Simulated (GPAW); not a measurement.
# Quasiparticle gap of rocksalt KI from G₀W₀ self-energy matrix elements at the band edges

Potassium iodide is a transparent insulator, and its quasiparticle gap is the least energy that creates a free electron and a free hole. That energy matters for charge generation by radiation and for placing defect levels. The Kohn-Sham gap of PBE is usually too small for this purpose. We follow how G₀W₀ corrects it, and ask what is lost when the frequency dependence of the screening is reduced to a single pole.

## From the quasiparticle equation to a level shift

With ħ = 1 and h the kinetic energy plus the external and Hartree potentials, a quasiparticle state obeys

h ψ(r) + ∫ Σ(r, r′; E) ψ(r′) d³r′ = E ψ(r).

The Kohn-Sham orbitals obey (h + Vˣᶜ) φ = ε φ. The first approximation is to put ψ = φ, which neglects the elements of Σ − Vˣᶜ between different orbitals. Multiplying by φ∗ and integrating, with ⟨φ|h|φ⟩ = ε − ⟨Vˣᶜ⟩, gives

E = ε + ⟨Σ(E) − Vˣᶜ⟩.

The unknown E stands on both sides. The second approximation is a linear expansion, Σ(E) ≈ Σ(ε) + (E − ε) Σ′, so that

(E − ε)(1 − Σ′) = ⟨Σ(ε) − Vˣᶜ⟩

E = ε + Z Δ, with Δ = ⟨Σ(ε) − Vˣᶜ⟩ and Z = 1/(1 − Σ′).

## Exchange, correlation and the sign of the slope

The third approximation is the G₀W₀ form, built from Kohn-Sham orbitals and levels:

Σ(ω) = (i/2π) ∫ G₀(ω + ω′) W(ω′) exp(iηω′) dω′

G₀(ω) = ∑ₘ φₘ(r) φₘ∗(r′) / (ω − εₘ ± iη),

with the upper sign for empty states and the lower for occupied ones. We split W into the bare Coulomb interaction v and a remainder Wᶜ.

For v the contour closes in the upper half-plane, where only occupied states have poles. Each contributes (i/2π)(2πi) = −1:

Σˣ(r, r′) = −∑ₘ(occupied) φₘ(r) φₘ∗(r′) v(r, r′).

The remainder is a sum over the excitations s of the crystal, with energies Ωₛ:

Wᶜ(ω) = ∑ₛ wₛ(r) wₛ∗(r′) [1/(ω − Ωₛ + iη) − 1/(ω + Ωₛ − iη)].

For each m we close the contour on the side away from the pole of G₀. With M = ∫ φ∗ wₛ φₘ d³r, the result is

⟨Σᶜ(ω)⟩ = ∑ₛ { ∑ₘ(occupied) |M|²/(ω − εₘ + Ωₛ) + ∑ₘ(empty) |M|²/(ω − εₘ − Ωₛ) }.

At the band edges the occupied terms are positive and the empty terms negative. A valence state couples strongly to occupied states and is pushed up; a conduction state couples strongly to empty ones and is pushed down. Correlation therefore closes the gap. Every term has a negative derivative, −|M|²/(…)², so Σ′ < 0 and 0 < Z < 1.

The Godby-Needs model replaces the many Ωₛ by one pole for each pair of plane waves. An element 2RΩ/(ω² − Ω²) is fitted to Wᶜ at ω = 0 and at one imaginary frequency iE₀:

Ω² = E₀² Wᶜ(iE₀) / [Wᶜ(0) − Wᶜ(iE₀)], R = −Ω Wᶜ(0)/2.

## The two band edges of KI

Both edges lie at Γ, which belongs to the mesh, so no scissors shift is needed to carry the correction to another k-point. Starting structures of one or more of the runs came from the Crystallography Open Database.

| quantity | symbol | value | unit | origin |
| --- | --- | --- | --- | --- |
| origin of the cell | cell | measured (diffraction) | – | structure |
| k-point mesh of the calculation | k | 4×4×4 | – | setting of the run |
| bands in the sums | N_b | 188 | – | setting of the run |
| cutoff of the screening | E^χ | 96.0 | eV | setting of the run |
| frequency treatment | ω | Godby-Needs plasmon pole | – | setting of the run |
| k-point of the valence-band top (fractional) | k_v | (0, 0, 0) | – | computed [1] |
| Kohn-Sham level, valence-band top | ε_v | 0.472 | eV | computed [1] |
| exchange self-energy, valence-band top | Σ^x_v | −17.271 | eV | computed [1] |
| correlation self-energy at the Kohn-Sham level, valence-band top | Σ^c_v | 1.248 | eV | computed [1] |
| exchange-correlation potential, valence-band top | V^xc_v | −14.167 | eV | computed [1] |
| renormalisation factor, valence-band top | Z_v | 0.822 | – | computed [1] |
| k-point of the conduction-band bottom (fractional) | k_c | (0, 0, 0) | – | computed [1] |
| Kohn-Sham level, conduction-band bottom | ε_c | 4.449 | eV | computed [1] |
| exchange self-energy, conduction-band bottom | Σ^x_c | −4.348 | eV | computed [1] |
| correlation self-energy at the Kohn-Sham level, conduction-band bottom | Σ^c_c | −2.872 | eV | computed [1] |
| exchange-correlation potential, conduction-band bottom | V^xc_c | −7.838 | eV | computed [1] |
| renormalisation factor, conduction-band bottom | Z_c | 0.861 | – | computed [1] |
| gap on the mesh from a smaller basis (66 bands, screening cutoff 48 eV), to show the drift | E_g^small | 5.770 | eV | computed [1] |

[1] Computed: GPAW 26.7.0, G0W0 on PBE, plane waves, PAW.

Absolute levels depend on the zero of the potential, so we begin with their difference, the Kohn-Sham gap:

E_g^KS = ε_c − ε_v = 4.449 − 0.472 = 3.977 eV

The unrenormalised corrections, Δ = Σˣ + Σᶜ − Vˣᶜ, are

Δ_v = −17.271 + 1.248 + 14.167 = −1.856 eV

Δ_c = −4.348 − 2.872 + 7.838 = 0.618 eV

The valence edge moves down and the conduction edge up. With the factors Z, the gap opens by

δE_g = Z_c Δ_c − Z_v Δ_v = 0.861 × 0.618 + 0.822 × 1.856 = 2.058 eV

E_g^GW = 3.977 + 2.058 = 6.035 eV

Most of the opening comes from the valence edge.

## What exchange, screening and Z each contribute

Bare exchange does not depend on frequency, so with exchange alone Z = 1:

E_g^x = 3.977 + (−4.348 + 7.838) − (−17.271 + 14.167) = 10.57 eV

The share of this opening that survives in the full result is

f = 2.058 / (10.57 − 3.977) = 0.312

Correlation takes back 1.248 + 2.872 = 4.120 eV. The rest of the reduction is due to Z, as the gap with Z set to one shows:

E_g^(Z=1) = 3.977 + 0.618 + 1.856 = 6.451 eV

Renormalisation thus lowers the gap by 6.451 − 6.035 = 0.416 eV. The slope at the valence edge explains the larger part of this:

Σ′_v = 1 − 1/0.822 = −0.217

As the valence level sinks by about 1.5 eV, its self-energy rises by about 0.3 eV and opposes the shift.

The smaller basis gives a gap of 5.770 eV. Enlarging the number of bands and the screening cutoff together has therefore raised the gap by 6.035 − 5.770 = 0.265 eV.

## Against the full frequency dependence

| quantity | model | reference value | unit | model less reference |
| --- | --- | --- | --- | --- |
| gap on the mesh, against the same calculation with full frequency dependence | 6.035 | 6.062 (a) | eV | −0.027 |

(a) Full calculation, as in [1].

The plasmon-pole gap is 0.027 eV too small, little more than one per cent of the opening. Since the reference is the same calculation apart from its frequency treatment, the difference measures the pole model, together with any numerical error of the reference's frequency integration. Nearly all of it arises at the conduction edge, where the single pole makes the correlation self-energy slightly too negative. That a single pole does so well is plausible, since a band-edge level lies away from the poles of its own self-energy: the denominators above are no smaller than the excitation energies. The model is less safe for deep levels, or where low-lying interband structure matters.

This agreement does not establish the absolute gap. The basis drift is about ten times the miss, and both calculations share the PBE orbitals, the finite mesh and the linear expansion. The atomic data sets, which were not built for high empty states, are a further limit.

## The next calculation

The next step is a full-frequency calculation with more bands and a higher screening cutoff, continued until the gap settles. Full frequency dependence raises the gap slightly, as shown; extrapolating the plasmon-pole calculation to the basis limit raises its gap by about 0.17 eV. Data sets suited to high empty states would be needed to trust the limit, and the sign of their effect is open.

Two physical corrections then compete. Updating the levels in G and W would widen the gap that enters the screening, weaken the screening and so raise the result. Spin-orbit coupling, not used here, splits the iodine p states at the valence top and lifts the upper group; in a PBE calculation this lowers the gap by about 0.37 eV.

Measured cost of this study's runs, whether or not they are used above (GPAW, PBE, KI, 2 atoms, cutoff 450 eV), on shared hosts:

| run | k-mesh | bands | screening cutoff | frequencies | hardware | wall time |
| --- | --- | --- | --- | --- | --- | --- |
| SCF | 6×6×6 | – | – | – | 4 MPI ranks of Arm Neoverse V2 | 5.1 s |
| bands | – | – | – | – | 4 MPI ranks of Arm Neoverse V2 | 8.2 s |
| states at fixed density | 4×4×4 | 415 | – | – | 4 MPI ranks of Arm Neoverse V2 | 16 s |
| G0W0 | 4×4×4 | 66 | 48 eV | plasmon pole | 4 MPI ranks of Arm Neoverse V2 | 11 s |
| G0W0 | 4×4×4 | 188 | 96 eV | plasmon pole | 4 MPI ranks of Arm Neoverse V2 | 34 s |
| G0W0 | 4×4×4 | – | 160 eV | plasmon pole | 4 MPI ranks of Arm Neoverse V2 | 5 min |
| G0W0 | 4×4×4 | 188 | 96 eV | full frequency | 4 MPI ranks of Arm Neoverse V2 | 69 s |
| states at fixed density | 2×2×2 | 198 | – | – | 3 MPI ranks of Arm Neoverse V2 | 8.9 s |
| G0W0 | 2×2×2 | 188 | 96 eV | plasmon pole | 4 MPI ranks of Arm Neoverse V2 | 6.5 s |

Each time is that of one step. Some steps read the files of earlier runs, which need not all be listed here.
